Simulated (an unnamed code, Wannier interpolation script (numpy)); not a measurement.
**Strain and the Hall conductivities of ZrC**

Aim: follow the Hall conductivities of ZrC as the cell is strained.

Program: the unnamed code. Level of theory: PBE, plane waves, spinors with spin–orbit coupling; Wannier interpolation. Results are calculated unless marked as measured.

The database entry behind the starting cell differs from later determinations by our own check (an axis about 0.7 % long against later determinations), so it need not match the best structure at ambient conditions.

### 1. The starting structure

The structure is cubic, space group Fm-3m (No. 225). Conventional cell: a = 4.730 Å, b = 4.730 Å, c = 4.730 Å, α = 90.00°, β = 90.00°, γ = 90.00°. Nearest to Zr lie 6 C at 2.37 Å. C has 6 Zr at 2.37 Å nearest. Farther neighbours are not listed.

Structure file:

```cif
data_structure
_symmetry_space_group_name_H-M 'P 1'
_symmetry_Int_Tables_number 1
_cell_length_a 3.3446
_cell_length_b 3.3446
_cell_length_c 3.3446
_cell_angle_alpha 60.000
_cell_angle_beta 60.000
_cell_angle_gamma 60.000
_cell_volume 26.46
loop_
_atom_site_label
_atom_site_type_symbol
_atom_site_fract_x
_atom_site_fract_y
_atom_site_fract_z
_atom_site_occupancy
Zr1 Zr 0.50000 0.50000 0.50000 1
C2 C 0.00000 0.00000 0.00000 1
```

The cell is taken from the Crystallography Open Database. 

### 2. Self-consistent run, the unnamed code

A spin Hall current needs spin–orbit coupling here, so the states are spinors from the start. The run fixes the density and the energy scale for the windows of the Wannier step. A path through the zone is solved too, as a test for the model.

input.yaml reads:

```yaml
crystal:
  lattice:
    - [0.0, 2.365, 2.365]
    - [2.365, 0.0, 2.365]
    - [2.365, 2.365, 0.0]
  atoms:
    - { symbol: Zr, position: [0.5, 0.5, 0.5] }
    - { symbol: C, position: [0.0, 0.0, 0.0] }
kpoints:
  mp_grid: { grid: [8, 8, 8] }
  band_path:
    path:
      - [0.0, 0.0, 0.0]
      - [0.5, 0.0, 0.5]
      - [0.625, 0.25, 0.625]
      - [0.375, 0.375, 0.75]
      - [0.0, 0.0, 0.0]
      - [0.5, 0.5, 0.5]
    npoints: 15
scf:
  occupations: { method: fermi_dirac, width: 0.05 }
  n_extra_bands: 20
  max_iter: 120
hamiltonian:
  xc: pbe
magnetization:
  noncollinear: true
  spin_orbit: true
output:
  write_bands: true
  eigenvalues: true
checkpoint:
  write: ck
```

The run is started by

```sh
$ dft run input.yaml --threads 2 --pin off --max-ram 5120MiB --backend cpu --events-out ev --progress --plain --runs-dir out
```

Numbers of over 12 decimals in the logs are rounded to 6 here.

Output:

```text
scf.n_extra_bands = 20 over 16 filled bands (N_el = 16.0): the run solves 36 bands
Engine: dft, aarch64-unknown-linux-gnu
Pseudopotentials: kind: paw_fr
Pseudopotential: Zr, paw_fr, valence charge 12, recommended cutoff 420 eV (normal), Zr.paw#standard-fr
Pseudopotential: C, paw_fr, valence charge 4, recommended cutoff 420 eV (normal), C.paw#standard-fr
Functional definition: PBE
[...]
k-point 0: bands = [... 12 lower, 15.5020, 15.5020, 15.5020, 15.5020, 15.6143, 15.6143, 15.6143, 15.6143, ... 16 higher]
  k-point 1: bands = [... 12 lower, 14.1774, 14.1774, 14.1842, 14.1842, 16.1279, 16.1279, 16.1302, 16.1302, ... 16 higher]
  k-point 2: bands = [... 12 lower, 12.8248, 12.8248, 12.8390, 12.8390, 17.0679, 17.0679, 17.0729, 17.0729, ... 16 higher]
  k-point 28: bands = [... 12 lower, 12.1476, 12.1476, 12.2901, 12.2901, 17.7755, 17.7755, 17.7921, 17.7921, ... 16 higher]
[key lines of the parts left out:]
SCF converged after 7 iterations
Magnetization: |M| = 0.0000 μB,  M = (+0.0000, +0.0000, +0.0000) μB
Free energy (F): -4437.346541 eV
Fermi energy:    14.507655 eV
```

It took 5.8 s on 2 threads of Arm Neoverse V1, shared host; peak memory 0.41 GiB; 11 s of CPU time.

This step gave:

```
Fermi energy : 14.51 eV
```

The run, held to time reversal, converged; its Fermi energy lies at 14.51 eV on this program's zero.

### 3. Overlaps and projections

Hall sums need up to millions of k-points, far too many to solve directly. Wannier functions carry the Hamiltonian from a coarse mesh to any point. States in the frozen window are kept exactly on the mesh, and the wide outer window gives the s and p orbitals states to project on.

Trial orbitals: Zr 5s, Zr 5p, Zr 4d, C 2s and C 2p (26 spinor functions). The windows are counted from the Fermi energy of the run before: outer to 44.5 eV above it, frozen to 3.0 eV.

input.yaml, the sections that differ from step 2:

```yaml
kpoints:
  mp_grid: { grid: [8, 8, 8] }
checkpoint:
  read: ck
output:
  wannier:
    kmesh: [5, 5, 5]
    projections:
      - { species: Zr, l: s, shell: 5 }
      - { species: Zr, l: p, shell: 5 }
      - { species: Zr, l: d, shell: 4 }
      - { species: C, l: s, shell: 2 }
      - { species: C, l: p, shell: 2 }
    seedname: w
    disentanglement: { window: [3.16, 58.99], frozen_window: [3.16, 17.51] }
# crystal, scf, hamiltonian, magnetization: as in step 2
```

Output:

```text
Zr: the file doesn't list 5p, so it is added from the neutral free atom; the dataset's partial waves leave at most 3.6e-4 of an orbital's norm unspanned inside its sphere
[...]
Crystal: 2 atoms, lattice volume = 26.456 Å³
Basis set: ecut = 420 eV, 531 PW (Γ)
Bands: 36, of which v1, the nominal top of the filled ones, is band 16 counted from 1 (15 counted from 0)
[...]
k-point 0: bands = [... 12 lower, 15.5020, 15.5020, 15.5020, 15.5020, 15.6143, 15.6143, 15.6143, 15.6143, ... 16 higher]
  k-point 1: bands = [... 12 lower, 14.1774, 14.1774, 14.1842, 14.1842, 16.1279, 16.1279, 16.1302, 16.1302, ... 16 higher]
  k-point 2: bands = [... 12 lower, 12.8248, 12.8248, 12.8390, 12.8390, 17.0679, 17.0679, 17.0729, 17.0729, ... 16 higher]
  k-point 28: bands = [... 12 lower, 12.1476, 12.1476, 12.2901, 12.2901, 17.7755, 17.7755, 17.7921, 17.7921, ... 16 higher]
[key lines of the parts left out:]
SCF converged after 3 iterations
Magnetization: |M| = 0.0000 μB,  M = (+0.0000, +0.0000, +0.0000) μB
Free energy (F): -4437.346541 eV
Fermi energy:    14.507661 eV
```

The job ended after 15 s (2 threads; peak memory 0.73 GiB).

The run wrote the overlaps, projections and energies for the next step.

### 4. Interpolation on dense meshes

Now the model is summed over the zone. Several meshes show the convergence; the finer ones use the symmetry of the state to skip equivalent points.

A script picks the subspace from the projections, lowers the spread by a short descent, and takes spin and orbital operators from the orthonormalised projections. Pairs of states closer than 0.02 eV are damped in the spin and orbital sums (the key broadening serves the optics alone). Meshes are rounded to multiples of the Wannier mesh, and the results are averaged over the point group, which imposes its zeros and equalities. The tops of the windows are set anew from the energies on the Wannier mesh. 

berry.in reads:

```
seed = w
model = projections
fermi_energy = 14.50766
temperature = 300
threads = 2
electrons = 8
meshes = 30 30 30  60 60 60  90 90 90
reduce_mesh = true
outer_window = 3.16 56.73
frozen_window = 3.16 17.51
subspace_iterations = 15
spread_steps = 150
start = atomic
broadening = 0.1
bands_file = bands.tsv
path = 0 0 0  0.5 0 0.5  0.625 0.25 0.625  0.375 0.375 0.75  0 0 0  0.5 0.5 0.5
check_window = 1.5
```

The run is started by

```sh
$ python berry.py berry.in
```

Output:

```text
Wannier interpolation of Berry-phase quantities

 bands 70, functions 26, k-points 125 (5 5 5), neighbours 8
 states in the outer window: 54 to 60; frozen: 8 to 18
 subspace: Omega_I = 20.9986 A^2 after 15 iterations; least singular value of the projections 6.42e-02; spread descent 18 steps; share on the trial orbitals 0.9862
 total spread 34.8695 A^2
   n      centre (A)                     spread (A^2)
   1    2.3650    2.3650    2.3650     2.0201
   2    2.3650    2.3650    2.3650     2.0201
   3    2.3650    2.3650    2.3650     2.1351
   4    2.3650    2.3650    2.3650     2.1351
   5    2.3650    2.3650    2.3650     2.1351
   6    2.3650    2.3650    2.3650     2.1351
[...]
sums are averaged over 96 operations of the point group (48 with time reversal)
 Fermi level of the model for 8 electrons at 300 K: 14.5730 eV (+65 meV from the typed one)

 bands on the path within 1.5 eV of the Fermi level: miss against the run's own, r.m.s. 17.6 meV, largest 91 meV (528 levels)
 model ready after 10 s

 anomalous Hall conductivity at the Fermi level (S/cm)
   mesh            T = 0: yz          zx          xy    |  T: yz          zx          xy       seconds   points summed
   30   30   30          0.0         0.0         0.0  |         0.0         0.0         0.0      17.4     27000
   60   60   60          0.0         0.0         0.0  |         0.0         0.0         0.0       5.9      9000
   90   90   90          0.0         0.0         0.0  |         0.0         0.0         0.0      15.5     24375
 mesh 30 30 30: spin Hall z:xy x:yz y:zx    -367.7    -367.7    -367.7; orbital     581.3     581.3     581.3; Nernst   0.000   0.000   0.000
 mesh 60 60 60: spin Hall z:xy x:yz y:zx    -368.3    -368.3    -368.3; orbital     576.2     576.2     576.2; Nernst   0.000   0.000   0.000
 mesh 90 90 90: spin Hall z:xy x:yz y:zx    -368.8    -368.8    -368.8; orbital     580.1     580.1     580.1; Nernst   0.000   0.000   0.000
 largest part removed by the averaging on the shifted mesh 30 30 30 (noise of model and mesh): ahc 0, shc 3, ohc 46

 at the Fermi level, T = 300 K: states below 8.000, density of states 0.268 /eV a cell
[...]
plasma energies xx yy zz (eV):    3.090    3.090    3.090
[...]
spin Hall conductivity ((hbar/e) S/cm); rows current, columns field
   x         0.0        0.0        0.0
             0.0        0.0     -368.8
             0.0      368.8        0.0
   y         0.0        0.0      368.8
             0.0        0.0        0.0
          -368.8        0.0        0.0
   z         0.0     -368.8        0.0
           368.8        0.0        0.0
             0.0        0.0        0.0
 orbital (atom-centred) Hall conductivity ((hbar/e) S/cm); rows current, columns field
   x         0.0        0.0        0.0
             0.0        0.0      580.1
             0.0     -580.1        0.0
   y         0.0        0.0     -580.1
             0.0        0.0        0.0
           580.1        0.0        0.0
   z         0.0      580.1        0.0
          -580.1        0.0        0.0
             0.0        0.0        0.0
[...]
done after 49 s
```

Elapsed: 49 s, on 2 threads; peak memory 0.43 GiB; 90 s of CPU time.

Counting electrons on the dense mesh moves the Fermi energy by +65 meV from the typed one; the mesh and smearing of the self-consistent run and the miss of the model all enter. All sums of the script use the moved value.

The model follows the run's bands within 1.5 eV of the Fermi energy to 18 meV r.m.s. and 91 meV at worst, inside the 50 and 400 meV that were set as limits.

On the meshes from coarse to fine the spin Hall component z:xy at 300 K reads -368, -368 and -369 (hbar/e) S/cm. The last step changes it by under 1 %, so at the Fermi energy the sum has settled for this model.

T = 300 K, mesh [90, 90, 90]. The spin Hall conductivity, z:xy = x:yz = y:zx by shift of the Fermi energy, zero at the neutral filling:

shift of the Fermi energy (eV), spin Hall conductivity, z:xy = x:yz = y:zx ((hbar/e) S/cm) and a bar from the least value:
```
    -1.50         20 ##############################
    -1.40         20 ##############################
    -1.35         18 ##############################
    -1.25         15 ##############################
    -1.20         13 ##############################
    -1.10          6 #############################
    -1.00          1 #############################
    -0.95         -5 #############################
    -0.85        -17 ############################
    -0.75        -32 ###########################
    -0.70        -45 ##########################
    -0.60        -78 #########################
    -0.55       -106 #######################
    -0.45       -257 ##############
    -0.35       -515 
    -0.30       -504 #
    -0.20       -447 ####
    -0.10       -428 #####
    -0.05       -412 ######
     0.00       -369 ########
     0.05       -296 ############
     0.10       -210 #################
     0.20       -110 #######################
     0.30        -76 #########################
     0.35        -66 #########################
     0.45        -50 ##########################
     0.55        -38 ###########################
     0.60        -35 ###########################
     0.70        -26 ###########################
     0.75        -28 ###########################
     0.85        -37 ###########################
     0.95        -36 ###########################
     1.00        -33 ###########################
     1.10         -3 #############################
     1.20         19 ##############################
     1.25         15 ##############################
     1.35          2 #############################
     1.40         -8 ############################
     1.50        -22 ############################
```

### 5. Self-consistent run, the unnamed code

The cell is changed (volume strain -0.030, counted from the unstrained cell), and the chain is run anew.

The cell differs from the one that the last finished run ended in (a 3.345 → 3.311 Å, b 3.345 → 3.311 Å, c 3.345 → 3.311 Å).

input.yaml, the sections that differ from step 3:

```yaml
crystal:
  lattice:
    - [0.0, 2.34110948, 2.34110948]
    - [2.34110948, 0.0, 2.34110948]
    - [2.34110948, 2.34110948, 0.0]
  atoms:
    - { symbol: Zr, position: [0.5, 0.5, 0.5] }
    - { symbol: C, position: [0.0, 0.0, 0.0] }
kpoints:
  mp_grid: { grid: [8, 8, 8] }
  band_path:
    path:
      - [0.0, 0.0, 0.0]
      - [0.5, 0.0, 0.5]
      - [0.625, 0.25, 0.625]
      - [0.375, 0.375, 0.75]
      - [0.0, 0.0, 0.0]
      - [0.5, 0.5, 0.5]
    npoints: 15
output:
  write_bands: true
  eigenvalues: true
checkpoint:
  write: ck
# scf, hamiltonian, magnetization: as in step 3
```

The run is started by

```sh
$ dft run input.yaml --threads 2 --pin off --max-ram 5120MiB --backend cpu --events-out ev --progress --plain --runs-dir out
```

Output:

```text
[...]
Crystal: 2 atoms, lattice volume = 25.662 Å³
Basis set: ecut = 420 eV, 531 PW (Γ)
Bands: 36, of which v1, the nominal top of the filled ones, is band 16 counted from 1 (15 counted from 0)
Symmetry: 48 space group operations + 48 with time reversal
[...]
k-points: 29 of 512
Projection manifold: j_resolved (fully-relativistic pseudo-atomic orbitals)
[...]
k-point 0: bands = [... 12 lower, 16.0211, 16.0211, 16.0211, 16.0211, 16.1369, 16.1369, 16.1369, 16.1369, ... 16 higher]
  k-point 1: bands = [... 12 lower, 14.6616, 14.6616, 14.6676, 14.6676, 16.6685, 16.6685, 16.6712, 16.6712, ... 16 higher]
  k-point 2: bands = [... 12 lower, 13.2689, 13.2689, 13.2827, 13.2827, 17.6481, 17.6481, 17.6528, 17.6528, ... 16 higher]
  k-point 28: bands = [... 12 lower, 12.6401, 12.6401, 12.7906, 12.7906, 18.3755, 18.3755, 18.3902, 18.3902, ... 16 higher]
[key lines of the parts left out:]
SCF converged after 7 iterations
Magnetization: |M| = 0.0000 μB,  M = (+0.0000, +0.0000, +0.0000) μB
Free energy (F): -4437.344751 eV
Fermi energy:    15.021364 eV
```

Elapsed: 5.7 s, on 2 threads; peak memory 0.41 GiB; 11 s of CPU time.

Numbers from this step:

| Quantity | Value |
| --- | --- |
| Fermi energy | 15.02 eV |

The run, held to time reversal, converged; its Fermi energy lies at 15.02 eV on this program's zero.

### 6. Overlaps and projections

The Wannier step is made anew for this run.

Trial orbitals: Zr 5s, Zr 5p, Zr 4d, C 2s and C 2p (26 spinor functions). The windows are counted from the Fermi energy of the run before: outer to 45.4 eV above it, frozen to 3.0 eV.

input.yaml, the sections that differ from step 5:

```yaml
kpoints:
  mp_grid: { grid: [8, 8, 8] }
checkpoint:
  read: ck
output:
  wannier:
    kmesh: [5, 5, 5]
    projections:
      - { species: Zr, l: s, shell: 5 }
      - { species: Zr, l: p, shell: 5 }
      - { species: Zr, l: d, shell: 4 }
      - { species: C, l: s, shell: 2 }
      - { species: C, l: p, shell: 2 }
    seedname: w
    disentanglement: { window: [3.56, 60.41], frozen_window: [3.56, 18.02] }
# crystal, scf, hamiltonian, magnetization: as in step 5
```

Output:

```text
[...]
Crystal: 2 atoms, lattice volume = 25.662 Å³
Basis set: ecut = 420 eV, 531 PW (Γ)
Bands: 36, of which v1, the nominal top of the filled ones, is band 16 counted from 1 (15 counted from 0)
Symmetry: 48 space group operations + 48 with time reversal
[...]
k-points: 29 of 512
Projection manifold: j_resolved (fully-relativistic pseudo-atomic orbitals)
[...]
k-point 0: bands = [... 12 lower, 16.0212, 16.0212, 16.0212, 16.0212, 16.1369, 16.1369, 16.1369, 16.1369, ... 16 higher]
  k-point 1: bands = [... 12 lower, 14.6616, 14.6616, 14.6676, 14.6676, 16.6685, 16.6685, 16.6712, 16.6712, ... 16 higher]
  k-point 2: bands = [... 12 lower, 13.2689, 13.2689, 13.2827, 13.2827, 17.6481, 17.6481, 17.6528, 17.6528, ... 16 higher]
  k-point 28: bands = [... 12 lower, 12.6401, 12.6401, 12.7906, 12.7906, 18.3755, 18.3755, 18.3902, 18.3902, ... 16 higher]
[key lines of the parts left out:]
SCF converged after 2 iterations
Magnetization: |M| = 0.0000 μB,  M = (+0.0000, +0.0000, +0.0000) μB
Free energy (F): -4437.344751 eV
Fermi energy:    15.021391 eV
```

It took 15 s on 2 threads; peak memory 0.73 GiB; 26 s of CPU time.

The run wrote the overlaps, projections and energies for the next step.

### 7. Sums over the zone

The script again builds its own model from the overlaps and sums it.

berry.in reads:

```
seed = w
model = projections
fermi_energy = 15.02136
temperature = 300
threads = 2
electrons = 8
meshes = 30 30 30  60 60 60  95 95 95
reduce_mesh = true
outer_window = 3.56 58.12
frozen_window = 3.56 18.02
subspace_iterations = 15
spread_steps = 150
start = atomic
broadening = 0.1
bands_file = bands.tsv
path = 0 0 0  0.5 0 0.5  0.625 0.25 0.625  0.375 0.375 0.75  0 0 0  0.5 0.5 0.5
check_window = 1.5
```

The run is started by

```sh
$ python berry.py berry.in
```

Output:

```text
Wannier interpolation of Berry-phase quantities

 bands 70, functions 26, k-points 125 (5 5 5), neighbours 8
 states in the outer window: 54 to 60; frozen: 8 to 18
 subspace: Omega_I = 20.8367 A^2 after 15 iterations; least singular value of the projections 6.06e-02; spread descent 18 steps; share on the trial orbitals 0.9860
 total spread 34.4965 A^2
   n      centre (A)                     spread (A^2)
   1    2.3411    2.3411    2.3411     1.9947
   2    2.3411    2.3411    2.3411     1.9947
   3    2.3411    2.3411    2.3411     2.1051
   4    2.3411    2.3411    2.3411     2.1051
   5    2.3411    2.3411    2.3411     2.1051
   6    2.3411    2.3411    2.3411     2.1051
[...]
sums are averaged over 96 operations of the point group (48 with time reversal)
 Fermi level of the model for 8 electrons at 300 K: 15.0845 eV (+63 meV from the typed one)

 bands on the path within 1.5 eV of the Fermi level: miss against the run's own, r.m.s. 18.6 meV, largest 96 meV (524 levels)
 model ready after 10 s

 anomalous Hall conductivity at the Fermi level (S/cm)
   mesh            T = 0: yz          zx          xy    |  T: yz          zx          xy       seconds   points summed
   30   30   30          0.0         0.0         0.0  |         0.0         0.0         0.0      17.3     27000
   60   60   60          0.0         0.0         0.0  |         0.0         0.0         0.0       6.0      9000
   95   95   95          0.0         0.0         0.0  |         0.0         0.0         0.0      18.0     27500
 mesh 30 30 30: spin Hall z:xy x:yz y:zx    -392.8    -392.8    -392.8; orbital     652.2     652.2     652.2; Nernst   0.000   0.000   0.000
 mesh 60 60 60: spin Hall z:xy x:yz y:zx    -393.9    -393.9    -393.9; orbital     642.0     642.0     642.0; Nernst   0.000   0.000   0.000
 mesh 95 95 95: spin Hall z:xy x:yz y:zx    -393.9    -393.9    -393.9; orbital     646.7     646.7     646.7; Nernst   0.000   0.000   0.000
 largest part removed by the averaging on the shifted mesh 30 30 30 (noise of model and mesh): ahc 0, shc 3, ohc 50

 at the Fermi level, T = 300 K: states below 8.000, density of states 0.263 /eV a cell
[...]
plasma energies xx yy zz (eV):    3.111    3.111    3.111
[...]
spin Hall conductivity ((hbar/e) S/cm); rows current, columns field
   x         0.0        0.0        0.0
             0.0        0.0     -393.9
             0.0      393.9        0.0
   y         0.0        0.0      393.9
             0.0        0.0        0.0
          -393.9        0.0        0.0
   z         0.0     -393.9        0.0
           393.9        0.0        0.0
             0.0        0.0        0.0
 orbital (atom-centred) Hall conductivity ((hbar/e) S/cm); rows current, columns field
   x         0.0        0.0        0.0
             0.0        0.0      646.7
             0.0     -646.7        0.0
   y         0.0        0.0     -646.7
             0.0        0.0        0.0
           646.7        0.0        0.0
   z         0.0      646.7        0.0
          -646.7        0.0        0.0
             0.0        0.0        0.0
[...]
done after 51 s
```

Run time: 51 s. Hardware: 2 threads; peak memory 0.43 GiB; 95 s of CPU time.

Counting electrons on the dense mesh moves the Fermi energy by +63 meV from the typed one; the mesh and smearing of the self-consistent run and the miss of the model all enter. All sums of the script use the moved value.

The model follows the run's bands within 1.5 eV of the Fermi energy to 19 meV r.m.s. and 96 meV at worst, inside the 50 and 400 meV that were set as limits.

On the meshes from coarse to fine the spin Hall component z:xy at 300 K reads -393, -394 and -394 (hbar/e) S/cm. The last step changes it by under 1 %, so at the Fermi energy the sum has settled for this model.

[end of part 1 of 2]

[Logs and program files are shortened in this print: banners, set-up blocks, solver, clock and traceback lines can be left out without a mark of their own.]

[Logs are printed without paths, hosts, clocks, repeated set-up lines and the standing remarks that a program may print on its own settings, such as how far it seeks lower states.]

[Hosts, paths, dates, database ids (printed as entryN), source tags and the programs' standing remarks are cut or masked in the printed files.]

[Where a cell is said to come from a database of computed structures, the database is the Materials Project.]

[Lattice constants of own cells that a recipe calls measured were typed without a cited source.]
